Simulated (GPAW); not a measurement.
## Optical response of InP

Wanted: where InP starts to absorb, how strongly, and its refractive index. The cell comes from an older database entry, whose edges can differ from later determinations, mostly by under a per cent.

Calculated with GPAW 26.7.0; DFT, PBE, plane-wave PAW (GPAW data sets), scalar-relativistic, RPA, optical limit.

The database entry behind the starting cell differs from later determinations by our own check (0.1 to 0.3 % short, probably kX units), so it need not match the best structure at ambient conditions.

## 1. The starting structure

Symmetry: F-43m, No. 216, cubic system. The conventional cell has a = 5.861 Å, b = 5.861 Å, c = 5.861 Å, α = 90.00°, β = 90.00°, γ = 90.00°. Nearest to In lie 4 P at 2.54 Å. Nearest to P lie 4 In at 2.54 Å. Farther neighbours are not listed.

Coordinates:

```
In P
1.0
     0.00000    2.93050    2.93050
     2.93050    0.00000    2.93050
     2.93050    2.93050    0.00000
In P
1 1
Cartesian
  0.0000 0.0000 0.0000
  4.3957 4.3957 4.3957
```

## 2. Bands for the response

At the fixed density, many empty bands are solved on the mesh of the response, since the spectrum sums over them.

This step: DFT, PBE, plane-wave PAW (GPAW data sets), scalar-relativistic, bands at fixed density (GPAW 26.7.0).

nscf.py reads:

```python
from ase.dft.bandgap import bandgap
from gpaw import GPAW, FermiDirac

calc = GPAW('gs.gpw').fixed_density(kpts={'size': (12, 12, 12), 'gamma': True}, nbands=44, convergence={'bands': 38},
                                    occupations=FermiDirac(0.001), txt='nscf.txt')
print('gap (eV)', bandgap(calc, output=None)[0])
print('direct gap (eV)', bandgap(calc, direct=True, output=None)[0])
print('top band over the Fermi level (eV)', min(calc.get_eigenvalues(kpt=k)[37] for k in range(len(calc.get_ibz_k_points()))) - calc.get_fermi_level())
calc.write('full.gpw', mode='all')
```

Command:

```bash
$ OMP_NUM_THREADS=1 python nscf.py
```

Numbers of over 12 decimals in the logs are rounded to 6 here.

What it wrote:

```text
Diagonalizing LCAO Hamiltonian
Converting LCAO to pw mode
convergence criteria:
- Maximum integral of absolute [eigenst]ate change: 4e-08 eV^2 / valence electron
maximum number of iterations: 150

SCF iterations
|iter     |      energy | eigst |  dens |
|iter:   1||             | +3.73 |       |
|iter:   2||             | +2.25 |       |
|iter:   3||             | +1.28 |       |
|iter:   4||             | +0.30 |       |
|iter:   5||             | -0.62 |       |
|iter:   6||             | -1.48 |       |
|iter:   7||             | -2.31 |       |
|iter:   8||             | -3.13 |       |
|iter:   9||             | -3.93 |       |
|iter:  10||             | -4.70 |       |
|iter:  11||             | -5.42 |       |
|iter:  12||             | -6.10 |       |
|iter:  13||             | -6.70 |       |
|iter:  14||             | -7.27 |       |
|iter:  15||             | -7.77c|       |
SCF steps: 15
  __  _  _
 | _ |_)|_||  |
 |__||  | ||/\| - 26.7.0

Versions:
  Python: 3.12.14
  ASE:    3.29.0
  Numpy:  2.5.5
  Scipy:  1.18.1
  Libxc:  7.0.0

Input parameters:
  mode=PW(ecut=550.0),
  convergence={'bands': 38},
  gpts=array([24, 24, 24]),
  kpts=MonkhorstPack(size=(12, 12, 12), gamma=True),
  maxiter=150,
  nbands=44,
  occupations=Occupations(name='fermi-dirac', width=0.001, fixmagmom=False),
  parallel={},
  xc=XC(name='PBE')

--- standard output ---
gap (eV) 0.710206
direct gap (eV) 0.710206
top band over the Fermi level (eV) 31.822789
```

Elapsed: 2.1 min, on 1 thread of Arm Neoverse V1, shared host; peak memory 0.25 GiB.

Read-outs, printed or worked out from the files:

| Property | Result |
| --- | --- |
| gap on the k-mesh | 0.7102 eV |
| direct gap on the mesh | 0.7102 eV |

## 3. Dielectric function, RPA

Transitions between filled and empty bands, summed over the zone, give the optical response, so mesh, band count and broadening shape it.

The induced potential is part of this response.

This step: DFT, PBE, plane-wave PAW (GPAW data sets), scalar-relativistic, RPA, optical limit (GPAW 26.7.0).

df.py reads:

```python
from gpaw.response.df import DielectricFunction

df = DielectricFunction('full.gpw', frequencies={'type': 'nonlinear', 'domega0': 0.03, 'omega2': 8},
                        ecut=70,
                        eta=0.12,
                        nbands=38,
                        txt='df.txt')
for direction in ['x']:
    df.get_dielectric_function(xc='RPA', direction=direction, filename=f'df_{direction}.csv')
```

Command:

```bash
$ OMP_NUM_THREADS=1 python df.py
```

What it wrote:

```text
Using integrator: PointIntegrator
NonLinearFrequencyDescriptor(from 0.000 to 49.845 eV, 465 points)
Nonperiodic BCs:  [False False False]
Using integrator: PointIntegrator
NonLinearFrequencyDescriptor(from 0.000 to 49.845 eV, 465 points)
Nonperiodic BCs:  [False False False]

Calculating chi0 body with:
    Ground state adapter containing:
    Number of spins: 1
    Number of kpoints: 1728
    Number of irreducible kpoints: 72
    Number of completely occupied states: 9
    Number of partially occupied states: 9

    Linear response parametrization:
    q_c: [0.0, 0.0, 0.0]
    Number of frequency points: 465
    Planewave cutoff: 70.0
    Number of bands: 38
    Number of planewaves: 59
    Broadening (eta): 0.12

Integrating chi0 body.

Symmetries of q_c:
    Direct symmetries (Uq -> q): 24
    Indirect symmetries (TUq -> q): 24
In total 48 allowed symmetries.

72 groups of equivalent kpoints. 95.833333% reduction.

Integral kind: spectral function

Calculating chi0 optical extensions with:
    Ground state adapter containing:
    Number of spins: 1
    Number of kpoints: 1728
    Number of irreducible kpoints: 72
    Number of completely occupied states: 9
    Number of partially occupied states: 9

    Linear response parametrization:
    Number of frequency points: 465
    Planewave cutoff: 70.0
    Number of bands: 38
    Number of planewaves: 59
    Broadening (eta): 0.12
Integrating chi0 head and wings.

Symmetries of q_c:
    Direct symmetries (Uq -> q): 24
    Indirect symmetries (TUq -> q): 24
In total 48 allowed symmetries.

72 groups of equivalent kpoints. 95.833333% reduction.

Integral kind: spectral function wings
```

Elapsed: 17 s, on 1 thread; peak memory 0.3 GiB.

Read-outs, printed or worked out from the files:

| Property | Result |
| --- | --- |
| electronic dielectric constant ε∞, mean over x, y and z (by symmetry where fewer were run) | 11.00 |

Some rows of df_x.csv (energy; Re and Im without local fields; Re and Im with them):

```text
0.000000, 12.132108, -0.000000, 11.004247, 0.000000
0.429336, 12.778133, 0.590383, 11.633295, 0.580355
0.878195, 10.707025, 1.439160, 9.491307, 1.420808
1.347938, 13.767527, 2.480012, 12.413478, 2.375714
1.840057, 14.392410, 3.171221, 12.797741, 2.942075
2.356191, 16.192702, 8.316308, 14.373357, 7.444984
2.898142, 12.483815, 8.902775, 10.632818, 7.903926
3.467895, 11.069897, 9.612496, 8.874253, 8.435684
4.067647, 10.587879, 18.025605, 8.879426, 13.395333
4.699832, -1.177555, 17.491277, 0.585122, 14.588131
5.367152, -3.328408, 9.260713, -2.584943, 7.560510
6.072622, -3.415049, 8.197543, -1.479266, 6.664104
6.819608, -4.144364, 4.208329, -3.200335, 4.215377
7.611886, -3.042583, 2.790580, -2.409258, 2.780052
8.453705, -2.351200, 2.210941, -1.695183, 2.203204
9.349861, -1.673011, 1.448556, -1.319377, 1.445508
10.305790, -1.433274, 0.956020, -1.143370, 1.144660
11.327680, -0.952823, 0.731159, -0.710779, 0.862307
12.422601, -0.513214, 0.513650, -0.320691, 0.534379
13.598673, -0.270625, 0.294727, -0.129843, 0.443442
```

The Im ε, E ∥ x has structure finer than the step of the table below, so its rows give means over 0.5 eV, whole bins alone (the curve runs from 0 to 14.0 eV). Peaks (eV: height): 0.72: 3.41, 2.47: 10.1, 3.10: 11.1, 4.29: 16.9.

Sum at mesh points, not converged in k; values under the direct gap are tails of Lorentzian lines. Table of Im ε, E ∥ x by photon energy; means over each step:

| photon energy (eV) | Im ε, E ∥ x |
| --- | --- |
| 0.5 | 1.38 |
| 1.0 | 1.32 |
| 1.5 | 2.56 |
| 2.0 | 3.91 |
| 2.5 | 8.02 |
| 3.0 | 9.01 |
| 3.5 | 8.19 |
| 4.0 | 12.5 |
| 4.5 | 14.9 |
| 5.0 | 11.2 |
| 5.5 | 7.38 |
| 6.0 | 6.91 |
| 6.5 | 5.91 |
| 7.0 | 3.83 |
| 7.5 | 3.01 |
| 8.0 | 2.60 |
| 8.5 | 2.30 |
| 9.0 | 1.70 |
| 9.5 | 1.45 |
| 10.0 | 1.44 |
| 10.5 | 1.08 |
| 11.0 | 0.852 |
| 11.5 | 0.736 |
| 12.0 | 0.593 |
| 12.5 | 0.524 |
| 13.0 | 0.561 |
| 13.5 | 0.467 |

The reflectivity at normal incidence, E ∥ x has structure finer than the step of the table below, so its rows give means over 0.5 eV, whole bins alone (the curve runs from 0 to 14.0 eV). Peaks (eV: height): 2.43: 38.4, 3.10: 38.2, 4.98: 55.9, 6.55: 56.6, 8.96: 52.7, 10.66: 47.4, 11.56: 48.0.

Sum at mesh points, not converged in k. The reflectivity at normal incidence, E ∥ x by photon energy; means over each step:

| photon energy (eV) | reflectivity at normal incidence, E ∥ x (%) |
| --- | --- |
| 0.5 | 30.1 |
| 1.0 | 27.9 |
| 1.5 | 30.2 |
| 2.0 | 32.8 |
| 2.5 | 35.7 |
| 3.0 | 35.5 |
| 3.5 | 33.5 |
| 4.0 | 40.3 |
| 4.5 | 46.5 |
| 5.0 | 52.0 |
| 5.5 | 44.1 |
| 6.0 | 43.0 |
| 6.5 | 52.4 |
| 7.0 | 49.8 |
| 7.5 | 48.9 |
| 8.0 | 44.9 |
| 8.5 | 44.7 |
| 9.0 | 49.6 |
| 9.5 | 42.5 |
| 10.0 | 42.9 |
| 10.5 | 45.8 |
| 11.0 | 44.5 |
| 11.5 | 44.3 |
| 12.0 | 40.7 |
| 12.5 | 35.2 |
| 13.0 | 28.1 |
| 13.5 | 29.5 |

The Im ε, E ∥ x has structure finer than the step of the table below, so its rows give means over 0.25 eV, whole bins alone (the curve runs from 0 to 14.0 eV). Peaks (eV: height): without local fields 2.470: 11.0, 3.098: 12.3, 4.290: 21.5; with local fields 0.716: 3.41, 2.470: 10.1, 3.098: 11.1, 4.290: 16.9.

Sum at mesh points, not converged in k; values under the direct gap are tails of Lorentzian lines. The Im ε, E ∥ x by photon energy; means over each step:

| photon energy (eV) | without local fields | with local fields |
| --- | --- | --- |
| 0.25 | 0.238 | 0.232 |
| 0.50 | 1.09 | 1.07 |
| 0.75 | 2.65 | 2.64 |
| 1.00 | 1.02 | 0.994 |
| 1.25 | 1.60 | 1.53 |
| 1.50 | 3.25 | 3.15 |
| 1.75 | 2.48 | 2.32 |
| 2.00 | 4.58 | 4.25 |
| 2.25 | 5.94 | 5.37 |
| 2.50 | 9.88 | 9.08 |
| 2.75 | 8.25 | 7.52 |
| 3.00 | 10.7 | 9.48 |
| 3.25 | 9.24 | 8.49 |
| 3.50 | 9.42 | 8.22 |
| 3.75 | 11.8 | 9.58 |
| 4.00 | 16.4 | 12.4 |
| 4.25 | 20.4 | 15.8 |
| 4.50 | 17.2 | 14.2 |
| 4.75 | 17.2 | 14.7 |
| 5.00 | 11.7 | 11.0 |
| 5.25 | 9.53 | 7.92 |
| 5.50 | 9.07 | 7.12 |
| 5.75 | 9.04 | 7.29 |
| 6.00 | 8.09 | 6.61 |
| 6.25 | 8.03 | 7.47 |
| 6.50 | 5.30 | 5.86 |
| 6.75 | 4.22 | 4.25 |
| 7.00 | 3.84 | 3.76 |
| 7.25 | 3.52 | 3.47 |
| 7.50 | 3.00 | 3.02 |
| 7.75 | 2.76 | 2.65 |
| 8.00 | 2.63 | 2.60 |
| 8.25 | 2.36 | 2.46 |
| 8.50 | 2.22 | 2.28 |
| 8.75 | 1.85 | 2.19 |
| 9.00 | 1.43 | 1.62 |
| 9.25 | 1.43 | 1.47 |
| 9.50 | 1.44 | 1.43 |
| 9.75 | 1.49 | 1.53 |
| 10.00 | 1.20 | 1.46 |
| 10.25 | 0.984 | 1.20 |
| 10.50 | 0.883 | 1.10 |
| 10.75 | 0.762 | 0.935 |
| 11.00 | 0.716 | 0.838 |
| 11.25 | 0.726 | 0.837 |
| 11.50 | 0.593 | 0.743 |
| 11.75 | 0.534 | 0.604 |
| 12.00 | 0.538 | 0.606 |
| 12.25 | 0.501 | 0.543 |
| 12.50 | 0.495 | 0.531 |
| 12.75 | 0.491 | 0.518 |
| 13.00 | 0.470 | 0.575 |
| 13.25 | 0.354 | 0.534 |
| 13.50 | 0.303 | 0.458 |
| 13.75 | 0.283 | 0.435 |

Sum at mesh points, not converged in k; values under the direct gap are tails of Lorentzian lines. Table of loss function −Im 1/ε at q → 0, E ∥ x by energy loss; read off at these points:

energy loss (eV), loss function −Im 1/ε at q → 0, E ∥ x and a bar:
```
      0.0       0.00 
      0.5       0.01 
      1.0       0.01 
      1.5       0.03 
      2.0       0.03 
      2.5       0.05 #
      3.0       0.05 #
      3.5       0.06 #
      4.0       0.05 #
      4.5       0.07 #
      5.0       0.08 #
      5.5       0.14 ##
      6.0       0.14 ##
      6.5       0.11 ##
      7.0       0.17 ###
      7.5       0.19 ###
      8.0       0.25 ####
      8.5       0.29 ####
      9.0       0.27 ####
      9.5       0.40 ######
     10.0       0.39 ######
     10.5       0.46 #######
     11.0       0.59 #########
     11.5       0.63 ##########
     12.0       1.00 ###############
     12.5       1.38 #####################
     13.0       1.55 ########################
     13.5       1.95 ##############################
```

At chosen wavelengths:

| wavelength (nm) | n | k | R (%) | 1/α |
| --- | --- | --- | --- | --- |
| 1064 | 3.36 | 0.147 | 29.3 | 577 nm |
| 800 | 3.22 | 0.443 | 28.5 | 144 nm |
| 633 | 3.59 | 0.591 | 33.0 | 85 nm |
| 532 | 3.89 | 0.856 | 36.9 | 49 nm |
| 450 | 3.29 | 1.115 | 33.0 | 32 nm |
| 365 | 3.18 | 1.176 | 32.5 | 25 nm |
| 193 | 1.40 | 2.475 | 52.9 | 6.2 nm |

Below the direct gap, k and the depth come from the tails of the Lorentzian lines, not from transitions.

Rows near the edge hang on the gap, which this functional as a rule makes too small, and phonon-assisted absorption is left out.

## 4. Outcome

```
electronic dielectric constant ε∞, mean over x, y and z (by symmetry where fewer were run) (RPA) : 11.0
```

At this level (PBE, RPA) InP has ε∞ = 11.0 and n = 3.08 at 1550 nm. On the mesh the gap is 0.71 eV and the least direct gap 0.71 eV. Local fields change the static value along x from 12.13 to 11.00 (-9 %). Excitons and phonon-assisted transitions are missing; PBE gaps are as a rule too small, which pulls the onset down and ε∞ up. Spin-orbit coupling is left out although heavy atoms are present. The sum runs over mesh points 0.15 Å⁻¹ apart with no interpolation, so peaks are partly noise of the mesh; over so small a direct gap single mesh points weigh heavily, so ε∞, n and their changes from run to run can be far off.

[Machine, clock and banner lines and Python warnings are left out of the logs.]

[Logs are printed without paths, hosts, clocks, repeated set-up lines and the standing remarks that a program may print on its own settings, such as how far it seeks lower states.]

[Hosts, paths, dates, database ids (printed as entryN), source tags and the programs' standing remarks are cut or masked in the printed files.]
